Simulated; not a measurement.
# Optical response of a layer of MoSe2 (model structure), part 3 of 3

Aim: how much light one layer of MoSe2 (model structure) absorbs, and at which energies. The cell was made here by substitution or stacking, whether or not such a phase is known.

DFT, PBE, plane-wave PAW, default files, scalar-relativistic, independent-particle optical response without local fields.

So far. Step 3 (Ground state and bands): There is a gap, 1.45 eV on the path, so no carriers' term is needed.

### 5. Static response with local fields

Perturbation theory gives the static response with local fields and the functional's kernel, and it needs no empty bands.

This step: DFT, PBE, plane-wave PAW, default files, scalar-relativistic, static field response by perturbation theory with local fields.

Contents of input.yaml:

```yaml
crystal:
  lattice:
    - [3.3198958009, 0.0, 0.0]
    - [1.6599479004, 2.8751141015, 0.0]
    - [0.0, 0.0, 18.34]
  atoms:
    - { symbol: Mo, position: [0.6666666667, 0.6666666667, 0.5000006834] }
    - { symbol: Se, position: [0.0, 0.0, 0.4090021179] }
    - { symbol: Se, position: [0.0, 0.0, 0.5909978821] }
  periodic: [true, true, false]
kpoints:
  mp_grid: { grid: [8, 8, 1] }
scf:
  occupations: { method: fixed }
hamiltonian:
  xc: pbe
  pseudopotentials: { kind: paw }
dielectric: {}
```

On the command line:

```sh
> dft run input.yaml --threads 4 --pin off --max-ram 8192MiB --backend cpu --events-out ev --progress --plain --runs-dir out
```

Numbers of over 12 decimals in the logs are rounded to 6 here.

The program printed:

```text
[...]
Warning: crystal.symmetry: narrowed to the stabiliser of the run's FFT grids — unitary ops 12 → 6. A dielectric: run reduces its k-points by its symmetry operations and, unless it solves one direction alone, fills in the field directions that it does not solve by them, which is exact only for operations that map its FFT grids onto themselves: under any other, a row that it fills in would bear another direction's share of the grids' error, or an atom's Born charges a like atom's. Excluded: 6 operations. The run can therefore solve more perturbations, solve them on more k-points, or both, and cost more. [rest of the remark cut]
[...]
Crystal: 3 atoms, lattice volume = 290.892 Å³
Basis set: ecut = 420 eV, 5777 PW (Γ), exchange–correlation on 48×48×432 points (8 copies of the dense FFT grid, shifted against one another)
Bands: 28, of which v1, the nominal top of the filled ones, is band 23 counted from 1 (22 counted from 0)
Symmetry: 12 space group operations
k-points: 21 of 64 (irreducible under 2 space group operations, time reversal used)
[...]
SCF iter   1: F=—  HF=-15896.220422 eV  |F-HF|=—  |Δ(HF+E_count)|=         —  Δρ=2.23e-3  dr2=5.77e-3  ethr=1.77e-3  ⟨swp⟩=7.1  Hψ=2653  notcnv=0  defer=63
[...]
SCF iter   9: F=-15896.226447 eV  HF=-15896.226447 eV  |F-HF|=5.29e-10  |Δ(HF+E_count)|=   7.84e-9  Δρ=1.02e-7  dr2=2.75e-11  ethr=1.00e-12  ⟨swp⟩=17.9  Hψ=3908  notcnv=0
SCF 1 converged in 9 iterations: F = -15896.226447 eV  dr2 = 2.75e-11
[...]
DFPT response loops at Γ: preconditioner auto → none (the input reference at scf.mixing.eps_inf says where Resta's filter doesn't serve); β = 0.50; Broyden in place of MSR1
── the response to a field inside a basis, on 10×10×1 k-points: an SCF that follows is theirs, and a resumed run solves both again ──
Bands: 24, of which v1, the nominal top of the filled ones, is band 23 counted from 1 (22 counted from 0)
k-points: 30
[...]
Eigensolver: Dense (30 Hₖ)
SCF iter   1: F=—  HF=-15896.213668 eV  |F-HF|=—  |Δ(HF+E_count)|=         —  Δρ=8.43e-5  dr2=4.00e-6  ethr=1.00e-1
[...]
SCF iter   5: F=-15896.213676 eV  HF=-15896.213676 eV  |F-HF|=8.80e-10  |Δ(HF+E_count)|=   1.26e-9  Δρ=1.19e-6  dr2=4.73e-9  ethr=2.81e-10
SCF 1 converged in 5 iterations: F = -15896.213676 eV  dr2 = 4.73e-9
[...]
SCF converged after 9 iterations
Free energy (F): -15896.226447 eV
[...]
Internal energy: -15896.226447 eV  (E = F + TS)
E sigma→0 (E₀):  -15896.226447 eV
Fermi energy:    -5.425401 eV
[...]
--- Band table (eV; the first three rows and the last of 21) ---
  k-point 0: bands = [... 19 lower, -7.1384, -6.4733, -6.4733, -5.5719, -2.4937, -2.4937, -2.2595, -2.2595, ... 1 higher]
  k-point 1: bands = [... 19 lower, -7.2423, -6.7930, -6.2803, -5.6598, -2.9923, -2.9413, -2.5546, -2.2012, ... 1 higher]
  k-point 2: bands = [... 19 lower, -7.4041, -6.7258, -6.6531, -6.0957, -3.4946, -3.0931, -2.8088, -1.7097, ... 1 higher]
  k-point 20: bands = [... 19 lower, -8.4196, -8.0912, -6.9578, -5.7343, -3.4825, -2.9575, -2.6639, -1.2411, ... 1 higher]
--- Dielectric response (ions clamped): 3 representative field directions + reference, inside a basis on a mesh of 100 k-points (Σ response iterations 15) ---
  ε∞ (high-frequency dielectric tensor):
        4.322223    -0.000000     0.000000
       -0.000000     4.322223     0.000000
        0.000000     0.000000     1.182809
  α∞ (the layer's polarisability for a field applied outside it; Å, Gaussian; ε∞ is over the cell's 30.476 Å):
        8.056960    -0.000000     0.000000
       -0.000000     8.056960     0.000000
        0.000000     0.000000     0.443344
  Born effective charges Z* (e; rows j = field, columns β = displacement):
    site 0:
        -1.75921    0.00000    0.00000
         0.00000   -1.75921    0.00000
        -0.00000    0.00000   -0.10079
    site 1:
         0.87961   -0.00000    0.00000
        -0.00000    0.87961   -0.00000
         0.00000   -0.00000    0.05040
    site 2:
         0.87961   -0.00000   -0.00000
        -0.00000    0.87961   -0.00000
        -0.00000    0.00000    0.05040
  Z* charge neutrality: 2.022e-3 e pre-enforcement
  solved inside a basis spanned on kpoints, on 10×10×1 k-points transformed towards the longest dipole: ε∞ is read to err by 1.5e-2, Z* by 1.7e-2 e (field_mesh: kpoints solves on kpoints); Z* is corrected for what the basis lacks
```

Run time: 25 s. Hardware: 4 threads of Intel Xeon 6975P-C (Granite Rapids), shared host; peak memory 1.3 GiB.

Numbers from this step:

| Property | Result |
| --- | --- |
| static polarisability along x | 8.057 Å |

Polarisability per area with local fields (Å):

```
8.06 0.00 0.00
0.00 8.06 0.00
0.00 0.00 0.44
```

Diagonal elements. Born, by row:

```
atom  Z*xx (e)  Z*yy (e)  Z*zz (e)
 Mo1    -1.759    -1.759    -0.101
 Se2      0.88      0.88      0.05
 Se3      0.88      0.88      0.05
```

The principal values of the polarisability per area with local fields are 0.44, 8.06 and 8.06 Å.

### 6. Summary of results

| Property | Result |
| --- | --- |
| gap on the path | 1.45 eV |
| least direct gap on the path | 1.45 eV |
| static polarisability along x | 8.49 Å |
| onset (0.5 % absorbance, or the direct gap if higher) | 1.45 eV |
| strongest absorbance peak | 3.13 eV |
| peak absorbance | 20.3 % |
| static polarisability along x (static response with local fields) | 8.06 Å |

**Reading.** At this level (PBE, independent particles) the MoSe2 sheet has a static in-plane polarisability of 8.49 Å (8.06 Å with local fields) and absorbs 15.0 % of green light at normal incidence. The gap on the path is direct, 1.45 eV. Lines 0.2 eV wide carry a tail of absorption under the direct gap, past the threshold already at 1.28 eV. In the base run the highest peak of the absorbance is 20.3 % of normally incident light, at 3.13 eV (E ∥ x, up to 15 eV). With local fields and the functional's kernel the static response is 8.06 against 8.49 for independent particles (-5 %). In the base spectrum excitons and phonon-assisted transitions are missing, and so are local fields; PBE gaps are as a rule too small, which pulls the onset down and the polarisability up. In the base run ε includes the program's bounded estimate of what the bands above those summed add. In the base run the cell is 18.3 Å high, and the in-plane polarisability is (ε − 1) times that height over 4π; a run in another cell uses its own height.

[Logs are printed without paths, hosts, clocks, repeated set-up lines and the standing remarks that a program may print on its own settings, such as how far it seeks lower states.]

[Hosts, paths, dates, database ids (printed as entryN), source tags and the programs' standing remarks are cut or masked in the printed files.]
